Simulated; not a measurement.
# Ti (P6_3/mmc, 2 atoms in the cell): heat capacity C_V against temperature, fitted and tested on a withheld row

System: Ti (P6_3/mmc, 2 atoms in the cell), 2 Ti in the cell. Cell as run: a = 2.900, b = 2.900, c = 4.588 Å, angles 90.0, 90.0, 120.0°, 2 atoms. From the study “Ti (P6_3/mmc, 2 atoms in the cell): from the cell to its phonons”.

Method: DFT PBEsol, scalar-relativistic, plane waves, PAW; PAW set soft_1. Settings shared by all rows: cutoff 420 eV, 21×21×12 k-mesh, 3×3×2 q-mesh, Methfessel-Paxton occupations, smearing width 0.2 eV, PAW set soft 1. The q mesh stands for a supercell only 8.7 Å across, so branches between the solved wavevectors are rough. These are harmonic frequencies at zero temperature: anharmonic shifts, linewidths and thermal expansion are left out.

Harmonic thermodynamic functions per atom, from the density of states. Interpolated from a 3×3×2 q mesh, rough between the solved points.

Computed values, one withheld:

```
temperature (K)  heat capacity C_V (J/mol-atom/K)
              0                              0.00
             50                              5.24
            100                             14.38
            200                                 ?
            300                             23.23
            400                             23.95
            500                             24.30
            600                             24.50
            700                             24.61
            800                             24.69
            900                             24.74
           1000                             24.78
```

Fit the rows given and predict the heat capacity C_V at temperature = 200 K.

**Law.** At high temperature the harmonic heat capacity approaches 3R as C_V = 3R (1 − Θ²/20T² + b/T⁴), a parabola in 1/T², with Θ the second-moment Debye temperature. Only rows above 0.85 × 3R are used. In symbols, C_V = c0 + c1 w + c2 w², w = 10⁴/T², with heat capacity C_V in J/mol-atom/K.

**Fit.** Least squares on 8 rows gives c0 = 24.9437, c1 = -16.4335 and c2 = 9.0599.

```
temperature (K)         w  computed     fit  computed − fit
            300   0.11111     23.23  23.230           0.000
            400    0.0625     23.95  23.952          -0.002
            500      0.04     24.30  24.301          -0.001
            600  0.027778     24.50  24.494           0.006
            700  0.020408     24.61  24.612          -0.002
            800  0.015625     24.69  24.689           0.001
            900  0.012346     24.74  24.742          -0.002
           1000      0.01     24.78  24.780           0.000
```

The intercept, 24.94, stands against 3R = 24.94 J/(mol K). From the linear term, Θ = √(−20 × 10⁴ c1 / c0) = 363 K.

**Prediction.** At temperature = 200 K, w = 0.25, so the law predicts 21.402 J/mol-atom/K. The computed value is 21.34 J/mol-atom/K, 0.062 below the prediction (0.3 % of it). The row lies beyond the fitted rows, so this is an extrapolation. The miss is 25 times the rms residual of the fit, 0.002.

So the prediction fails: the law follows the fitted rows but not this one.

The run (DFPT phonons, PBEsol, Ti, 2 atoms, k-mesh 21×21×12, cutoff 420 eV, q-mesh 3×3×2) took 8.2 min on 4 threads of Intel Xeon at 2.50GHz (Skylake/Cascade Lake), shared host.

[Logs are printed without paths, hosts, clocks, repeated set-up lines and the standing remarks that a program may print on its own settings, such as how far it seeks lower states.]

[Hosts, paths, dates, database ids (printed as entryN), source tags and the programs' standing remarks are cut or masked in the printed files.]
